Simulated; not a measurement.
# The valence band of LiPF6 as photoemission sees it, part 3 of 4

Aim: the valence spectrum of LiPF6 from He I to hard X-rays, and which orbitals make each feature.

DFT, PBEsol, plane-wave PAW, default files, scalar-relativistic (the session's first sound run).

So far. Step 2 (The base run): At this lattice the functional leaves a pressure of 3.1 GPa, which widens the bands against the functional's own equilibrium.

### 3. With r²SCAN

This step: DFT, r2SCAN, plane-wave PAW, default files, scalar-relativistic.

The run is repeated with r²SCAN on the same cell, to see how much the levels hang on the functional.

File input.yaml:

```yaml
crystal:
  lattice:
    - [2.4012630203, 1.3863698512, 4.1537747338]
    - [-2.4012630203, 1.3863698512, 4.1537747338]
    - [0.0, -2.7727397023, 4.1537747338]
  atoms:
    - { symbol: P, position: [0.0, 0.0, 0.0] }
    - { symbol: F, position: [0.32608429, 0.1169386, 0.7813682] }
    - { symbol: F, position: [0.7813682, 0.32608429, 0.1169386] }
    - { symbol: F, position: [0.1169386, 0.7813682, 0.32608429] }
    - { symbol: F, position: [0.2186318, 0.67391571, 0.8830614] }
    - { symbol: F, position: [0.8830614, 0.2186318, 0.67391571] }
    - { symbol: F, position: [0.67391571, 0.8830614, 0.2186318] }
    - { symbol: Li, position: [0.5, 0.5, 0.5] }
kpoints:
  mp_grid: { grid: [6, 6, 6] }
  band_path:
    path:
      - [[0.0, 0.0, 0.0], [-0.5, -0.5, -0.5], [-0.240931, -0.759069, -0.5]]
      - [[0.240931, -0.5, -0.240931], [0.0, -0.5, 0.0], [0.0, 0.0, 0.0], [0.370466, -0.370466, 0.0]]
      - [[0.0, -0.629534, -0.370466], [0.0, -0.5, -0.5], [0.0, 0.0, 0.0]]
    npoints: 12
scf:
  occupations: { method: fermi_dirac, width: 0.02 }
  n_extra_bands: 20
hamiltonian:
  xc: r2scan
  pseudopotentials: { kind: paw }
output:
  forces: true
  stress: true
  dos:
    projected: true
    de: 0.05
    e_range: [-28, 12]
    nscf_kmesh: { grid: [10, 10, 10] }
  fatbands: true
```

The run is started by

```bash
> dft run input.yaml --threads 2 --pin off --max-ram 4096MiB --backend cpu --events-out ev --progress --plain --runs-dir out
```

Numbers of over 12 decimals in the logs are rounded to 6 here.

The program printed:

```text
[...]
Crystal: 8 atoms, lattice volume = 82.968 Å³
Basis set: ecut = 500 eV, 2115 PW (Γ), exchange–correlation on 160×160×160 points (64 copies of the dense FFT grid, shifted against one another)
Bands: 45, of which v1, the nominal top of the filled ones, is band 25 counted from 1 (24 counted from 0)
Symmetry: 6 space group operations
[...]
k-points: 40 of 216
[...]
SCF iter   1: F=—  HF=-5828.931136 eV  |F-HF|=—  |Δ(HF+E_count)|=         —  Δρ=9.17e-3  dr2=7.15e-2  dr2_τ=4.24e-1  ethr=1.77e-3  ⟨swp⟩=7.3  Hψ=10297  notcnv=0  defer=127
[...]
SCF iter   7: F=-5829.111952 eV  HF=-5829.111952 eV  |F-HF|=8.00e-10  |Δ(HF+E_count)|=   2.17e-8  Δρ=5.81e-6  dr2=1.76e-8  dr2_τ=7.43e-10  ethr=2.00e-10  ⟨swp⟩=12.2  Hψ=10752  notcnv=0
SCF 1 converged in 7 iterations: F = -5829.111952 eV  dr2 = 1.76e-8
[...]
NSCF: frozen V_eff on 87 k-points
[...]
SCF converged after 7 iterations
Free energy (F): -5829.111952 eV
[...]
Internal energy: -5829.111952 eV  (E = F + TS)
E sigma→0 (E₀):  -5829.111952 eV
Fermi energy:    4.582514 eV
[...]
--- Forces (eV/Å), atoms counted from 1 ---
  atom   1  P     -0.00000000     0.00000000     0.00000000
  atom   2  F     -0.00669805    -0.08760864    -0.06549834
  atom   3  F      0.07922034     0.03800364    -0.06549834
  atom   4  F     -0.07252229     0.04960500    -0.06549834
  atom   5  F     -0.07922034    -0.03800364     0.06549834
  atom   6  F      0.07252229    -0.04960500     0.06549834
  atom   7  F      0.00669805     0.08760864     0.06549834
  atom   8  Li    -0.00000000     0.00000000     0.00000000
  max |Σ_I F_I| component: 1.39e-17 eV/Å
--- Stress (GPa, compression-positive) ---
        0.466853       0.000001      -0.000000
       -0.000001       0.466853       0.000000
       -0.000000       0.000000       0.936125
  P = ⅓ Tr σ = 0.6233 GPa (6.233 kbar)
--- Band table (eV; the first three rows and the last of 40) ---
  k-point 0: bands = [... 21 lower, -0.7389, -0.4523, -0.1260, -0.1260, 9.2038, 13.1355, 14.0256, 14.5012, ... 16 higher]
  k-point 1: bands = [... 21 lower, -0.7740, -0.3838, -0.1367, -0.1233, 9.5130, 12.9879, 14.3267, 14.4752, ... 16 higher]
  k-point 2: bands = [... 21 lower, -0.7935, -0.2965, -0.1841, -0.1409, 10.1380, 12.9869, 14.2427, 14.9621, ... 16 higher]
  k-point 39: bands = [... 21 lower, -0.7925, -0.4553, -0.2213, -0.2213, 10.5005, 12.9292, 13.9814, 16.0032, ... 16 higher]
```

Wall time 44 s (2 threads of Arm Neoverse V1, shared host); peak memory 0.77 GiB; 88 s of CPU time.

Numbers from this step:

| Quantity | Value |
| --- | --- |
| free energy | -5829.1120 eV |
| Fermi energy | 4.583 eV |
| pressure | 0.6233 GPa |
| gap on the k-mesh | 9.327 eV |
| gap on the path | 9.326 eV |
| least direct gap on the path | 9.330 eV |
| valence top on path | 6.00e-4 eV |

The electronic bands at the labelled points (eV, zero at the valence-band maximum; v1 is the highest filled band, c1 the lowest empty one):

```
     point     v4     v3     v2     v1
         Γ  -0.62  -0.33   0.00   0.00
   halfway  -0.66  -0.32  -0.04  -0.04
         T  -0.67  -0.33  -0.10  -0.10
   halfway  -0.78  -0.22  -0.11  -0.10
        H2  -0.98  -0.15  -0.10  -0.07
jump to H0  -0.98  -0.15  -0.10  -0.07
   halfway  -0.78  -0.11  -0.09  -0.06
         L  -0.67  -0.15  -0.10  -0.03
   halfway  -0.66  -0.21  -0.03  -0.01
         Γ  -0.62  -0.33   0.00   0.00
   halfway  -0.73  -0.17  -0.04  -0.01
        S0  -0.74  -0.13  -0.11  -0.05
jump to S2  -0.74  -0.13  -0.11  -0.05
   halfway  -0.72  -0.17  -0.15  -0.02
         F  -0.72  -0.20  -0.16   0.00
   halfway  -0.73  -0.21  -0.06  -0.01
         Γ  -0.62  -0.33   0.00   0.00
```

Of the projections kept (P s, P p, F s, F p, not projected), the largest for each band there; the rest of the weight can lie on other orbitals:

```
point        v4        v3        v2        v1
    Γ  F p 0.99  F p 0.99  F p 1.00  F p 1.00
    T  F p 1.00  F p 1.00  F p 1.00  F p 1.00
   H2  F p 0.99  F p 1.00  F p 1.00  F p 1.00
   H0  F p 0.99  F p 1.00  F p 1.00  F p 1.00
    L  F p 0.99  F p 1.00  F p 1.00  F p 1.00
    Γ  F p 0.99  F p 0.99  F p 1.00  F p 1.00
```

The DOS has structure finer than the step of the table below, so its rows give means over 2 eV, whole bins alone (the curve runs from -23.3 to 16.6 eV). Peaks (eV: height): total -22.6: 37.5, -21.8: 30.9, -0.8: 18.6, -0.1: 32.5; F 2p -5.4: 11.9, -2.9: 12.2, -0.8: 18.5, -0.1: 32.4; F 2s -22.6: 31.2, -21.8: 30.3; P 3p -22.6: 5.60, -5.4: 1.99, 14.9: 1.68; Li 2p* 14.1: 2.29, 15.5: 2.82, 15.9: 2.27.

* holds the states left over by the projection beside any projected weight of its own. The DOS by E, zero at the valence-band maximum; means over each step; values in states/eV/cell:

```
E (eV)  total    F 2p     F 2s     P 3p  Li 2p*    P 3s    Li 2s
   -22   5.00  0.0520     4.44    0.457       0  5.9e-4   0.0329
   -20      0       0        0        0       0       0        0
   -18      0       0        0        0       0       0        0
   -16      0       0        0        0       0       0        0
   -14      0       0        0        0       0       0        0
   -12      0       0        0        0       0       0        0
   -10      0       0        0        0       0       0        0
    -8  1.000   0.623    0.173   1.1e-4  0.0124   0.180   0.0116
    -6   3.00    2.33    0.207    0.391  0.0424  2.1e-4   0.0251
    -4   2.74    2.66  0.00827  0.00694  0.0570  7.7e-4  0.00894
    -2   5.99    5.86   0.0231   0.0128  0.0727  7.3e-4   0.0192
     0   5.27    5.25  0.00239  0.00197  0.0150  3.0e-4  0.00161
     2      0       0        0        0       0       0        0
     4      0       0        0        0       0       0        0
     6      0       0        0        0       0       0        0
     8      0       0        0        0       0       0        0
    10  0.876   0.216   0.0815  0.00567  0.0458   0.430   0.0978
    12  0.149  0.0399  0.00918  0.00378  0.0106  0.0740   0.0120
    14   2.59   0.262    0.171    0.880   0.863  0.0672    0.349
```

Maxima picked by a test of local sharpness, so broad peaks and shoulders can be missing; peaks within 0.45 eV of a curve's cut are left out. Valence peaks, by row:

```
photon energy (eV)  binding energy (eV)  height (% of the maximum within 13 eV)  main shell  its share (%)
               100                22.58                                   72.59        F 2s          92.85
               100                21.73                                   58.99        F 2s          99.08
               100                8.333                                   22.55        F 2p          76.69
               100                5.383                                   60.68        F 2p          89.95
               100                3.433                                   56.27        F 2p          99.58
               100                2.783                                   56.43        F 2p          99.47
               100               0.8826                                   78.94        F 2p          99.89
               100              0.08256                                     100        F 2p          99.96
              1487                22.58                                    1041        F 2s          98.53
              1487                21.73                                     890        F 2s          99.93
              1487                8.333                                     100        F 2s          59.09
              1487                5.383                                   98.89        F 2s          59.72
              1487                3.383                                    35.1        F 2p           91.5
              1487                2.783                                   36.41        F 2p          88.43
              1487               0.9326                                   46.37        F 2p          97.32
              1487              0.08256                                   57.86        F 2p          99.09
              2150                22.58                                    1032        F 2s           98.9
              2150                21.73                                   885.5        F 2s          99.95
              2150                8.333                                     100        F 2s           58.8
              2150                5.383                                   85.34        F 2s          68.87
              2150                3.333                                   23.67        F 2p          87.27
              2150                2.783                                   24.95        F 2p          83.27
              2150                1.133                                    30.3        F 2p          94.62
              2150               0.9826                                   30.36        F 2p           95.6
              2150              0.08256                                   37.52        F 2p          98.61
              5950                22.58                                   952.6        F 2s          99.54
              5950                21.73                                   822.4        F 2s          99.98
              5950                8.333                                     100        F 2s          54.63
              5950                5.383                                   62.67        F 2s          87.11
              5950                3.333                                   8.452        F 2p          67.27
              5950                2.733                                   9.582        F 2p          59.18
              5950                1.233                                    9.49        F 2p          81.36
              5950              0.08256                                   10.67        F 2p          95.41
```

Spectra as before, but with a recipe of its own (widths, and in some runs the light), which changes peak heights and what is resolved: Gaussian 0.1 eV, Lorentzian 0.2 eV plus 0 times the binding energy, linear light, analyser at 0°, Fermi edge at 300 K; some photon energies differ too.

The two runs compared:

```
                         quantity  this run  base run  difference
             gap on the path (eV)    9.3265    8.2629        1.06
least direct gap on the path (eV)    9.3298    8.2666        1.06
           gap on the k-mesh (eV)    9.3270    8.2634        1.06
```

One result that differs is the gap on the path, 9.33 eV against 8.26 eV.

At this level the gap is 9.33 eV on the path.

### 4. With LDA

This step: DFT, LDA, plane-wave PAW, default files, scalar-relativistic.

The run is repeated with LDA on the same cell, to see how much the levels hang on the functional.

Changes to input.yaml since step 3:

```diff
@@ -26,3 +26,3 @@
 hamiltonian:
-  xc: r2scan
+  xc: lda
   pseudopotentials: { kind: paw }
```

The program printed:

```text
[...]
Crystal: 8 atoms, lattice volume = 82.968 Å³
Basis set: ecut = 420 eV, 1627 PW (Γ)
Bands: 45, of which v1, the nominal top of the filled ones, is band 25 counted from 1 (24 counted from 0)
Symmetry: 6 space group operations
[...]
k-points: 40 of 216
[...]
SCF iter   1: F=—  HF=-5695.968739 eV  |F-HF|=—  |Δ(HF+E_count)|=         —  Δρ=1.94e-2  dr2=2.03e-1  ethr=1.77e-3  ⟨swp⟩=8.1  Hψ=10753  notcnv=0  defer=73
[...]
SCF iter   6: F=-5695.899285 eV  HF=-5695.899285 eV  |F-HF|=4.01e-8  |Δ(HF+E_count)|=   3.51e-7  Δρ=9.29e-6  dr2=4.96e-8  ethr=2.00e-10  ⟨swp⟩=11.8  Hψ=11180  notcnv=0
SCF 1 converged in 6 iterations: F = -5695.899285 eV  dr2 = 4.96e-8
[...]
SCF converged after 6 iterations
Free energy (F): -5695.899285 eV
[...]
Internal energy: -5695.899285 eV  (E = F + TS)
E sigma→0 (E₀):  -5695.899285 eV
Fermi energy:    4.287387 eV
[...]
--- Forces (eV/Å), atoms counted from 1 ---
  atom   1  P     -0.00000000     0.00000000    -0.00000000
  atom   2  F     -0.07655671    -0.11913212    -0.09417693
  atom   3  F      0.14144980    -0.00673400    -0.09417693
  atom   4  F     -0.06489309     0.12586611    -0.09417693
  atom   5  F     -0.14144980     0.00673400     0.09417693
  atom   6  F      0.06489309    -0.12586611     0.09417693
  atom   7  F      0.07655671     0.11913212     0.09417693
  atom   8  Li     0.00000000     0.00000000    -0.00000000
  max |Σ_I F_I| component: 1.39e-17 eV/Å
--- Stress (GPa, compression-positive) ---
       -2.450414       0.000000      -0.000000
       -0.000000      -2.450414       0.000000
       -0.000000       0.000000      -2.308019
  P = ⅓ Tr σ = -2.4029 GPa (-24.029 kbar)
--- Band table (eV; the first three rows and the last of 40) ---
  k-point 0: bands = [... 21 lower, -0.4517, -0.1455, 0.1926, 0.1926, 8.2953, 12.0409, 12.8358, 13.2303, ... 16 higher]
  k-point 1: bands = [... 21 lower, -0.4809, -0.0749, 0.1809, 0.1963, 8.5964, 11.8917, 13.1209, 13.2304, ... 16 higher]
  k-point 2: bands = [... 21 lower, -0.4963, 0.0148, 0.1313, 0.1779, 9.1869, 11.9119, 13.0634, 13.8100, ... 16 higher]
  k-point 39: bands = [... 21 lower, -0.4919, -0.1526, 0.0932, 0.0932, 9.5326, 11.8996, 12.8595, 14.7411, ... 16 higher]
```

Run time: 25 s. Hardware: 2 threads; peak memory 0.51 GiB; 50 s of CPU time.

Numbers from this step:

```yaml
free_energy: -5695.8993 eV
fermi_energy: 4.287 eV
pressure: -2.403 GPa
gap_on_the_k_mesh: 8.099 eV
share_of_occupied_states_in_no_projected_shell: 0.0089 of the occupied states in the window
gap_on_the_path: 8.099 eV
least_direct_gap_on_the_path: 8.103 eV
valence_top_on_path: 4.00e-4 eV
```

The electronic bands at the labelled points (eV, zero at the valence-band maximum; v1 is the highest filled band, c1 the lowest empty one):

```
     point     v4     v3     v2     v1
         Γ  -0.65  -0.34   0.00   0.00
   halfway  -0.68  -0.34  -0.04  -0.04
         T  -0.69  -0.35  -0.10  -0.10
   halfway  -0.80  -0.23  -0.12  -0.10
        H2  -0.99  -0.15  -0.10  -0.07
jump to H0  -0.99  -0.15  -0.10  -0.07
   halfway  -0.79  -0.12  -0.09  -0.06
         L  -0.69  -0.16  -0.10  -0.03
   halfway  -0.69  -0.22  -0.04  -0.01
         Γ  -0.65  -0.34   0.00   0.00
   halfway  -0.76  -0.18  -0.04  -0.01
        S0  -0.75  -0.14  -0.11  -0.05
jump to S2  -0.75  -0.14  -0.11  -0.05
   halfway  -0.73  -0.18  -0.15  -0.02
         F  -0.73  -0.20  -0.17  -0.01
   halfway  -0.75  -0.22  -0.06  -0.01
         Γ  -0.65  -0.34   0.00   0.00
```

Of the projections kept (P s, P p, F s, F p, not projected), the largest for each band there; the rest of the weight can lie on other orbitals:

```
point        v4        v3        v2        v1
    Γ  F p 0.99  F p 0.99  F p 1.00  F p 1.00
    T  F p 1.00  F p 0.99  F p 1.00  F p 1.00
   H2  F p 0.99  F p 1.00  F p 1.00  F p 1.00
   H0  F p 0.99  F p 1.00  F p 1.00  F p 1.00
    L  F p 0.99  F p 1.00  F p 1.00  F p 1.00
    Γ  F p 0.99  F p 0.99  F p 1.00  F p 1.00
```

Simulated valence spectra by photon energy, shown to 13 eV, since a deeper line would dwarf them at some energies; the 100 % can be that line's tail at the edge; this run's widths, added to any smearing of the DOS itself: Gaussian 0.1 eV, Lorentzian 0.1 eV plus 0.03 an eV of depth. Table of intensity by binding energy, zero at the valence-band maximum; values in % of the maximum within 13 eV:

```
binding energy (eV)  40.8 eV  600 eV  1486.7 eV  5414.7 eV
               -1.0    0.873    1.00       1.05      0.572
               -0.5     2.24    2.38       2.20      0.900
                0.0     64.2    64.2       53.2       14.0
                0.5     12.1    12.3       10.5       3.19
                1.0     60.5    61.1       51.4       14.7
                1.5     37.6    38.9       34.2       11.6
                2.0     8.39    9.00       8.45       3.53
                2.5     16.1    17.0       15.6       6.12
                3.0     37.8    39.5       35.5       13.1
                3.5     40.3    41.8       37.1       13.0
                4.0     5.16    5.91       6.10       3.20
                4.5     2.61    3.94       5.32       4.10
                5.0     8.16    14.6       21.9       18.4
                5.5     34.0    60.8       90.8       75.4
                6.0     4.63    8.33       12.6       10.6
                6.5     1.36    2.71       4.46       4.21
                7.0    0.883    2.13       4.00       4.29
                7.5     1.12    3.45       7.28       8.59
                8.0     5.59    20.0       44.7       55.0
                8.5     5.61    19.3       43.3       53.7
                9.0    0.956    3.28       7.22       8.78
                9.5    0.411    1.47       3.20       3.78
               10.0    0.257   0.998       2.18       2.53
               10.5    0.188   0.821       1.81       2.08
               11.0    0.150   0.749       1.68       1.92
               11.5    0.126   0.729       1.66       1.90
               12.0    0.110   0.741       1.71       1.96
               12.5   0.0985   0.777       1.82       2.08
```

Spectra as before, but with a recipe of its own (widths, and in some runs the light), which changes peak heights and what is resolved: Gaussian 0.1 eV, Lorentzian 0.1 eV plus 0.03 times the binding energy, linear light, analyser at 10°, Fermi edge at 300 K; some photon energies differ too.

Side by side:

```
                         quantity  this run  base run  difference
             gap on the path (eV)    8.0986    8.2629      -0.164
least direct gap on the path (eV)    8.1027    8.2666      -0.164
           gap on the k-mesh (eV)    8.0990    8.2634      -0.164
```

The two runs differ clearly in the gap on the k-mesh: 8.10 eV against 8.26 eV.

At this level the gap is 8.10 eV on the path.

[end of part 3 of 4]

[Logs are printed without paths, hosts, clocks, repeated set-up lines and the standing remarks that a program may print on its own settings, such as how far it seeks lower states.]

[Hosts, paths, dates, database ids (printed as entryN), source tags and the programs' standing remarks are cut or masked in the printed files.]

[Maps of the electrostatic potential energy from the program leave out the sawtooth potential of an applied field or a dipole correction, so their vacuum need not be flat; work functions include it.]

[Peak lists hold at most the 14 tallest peaks of each spectrum; further lines can be left out.]
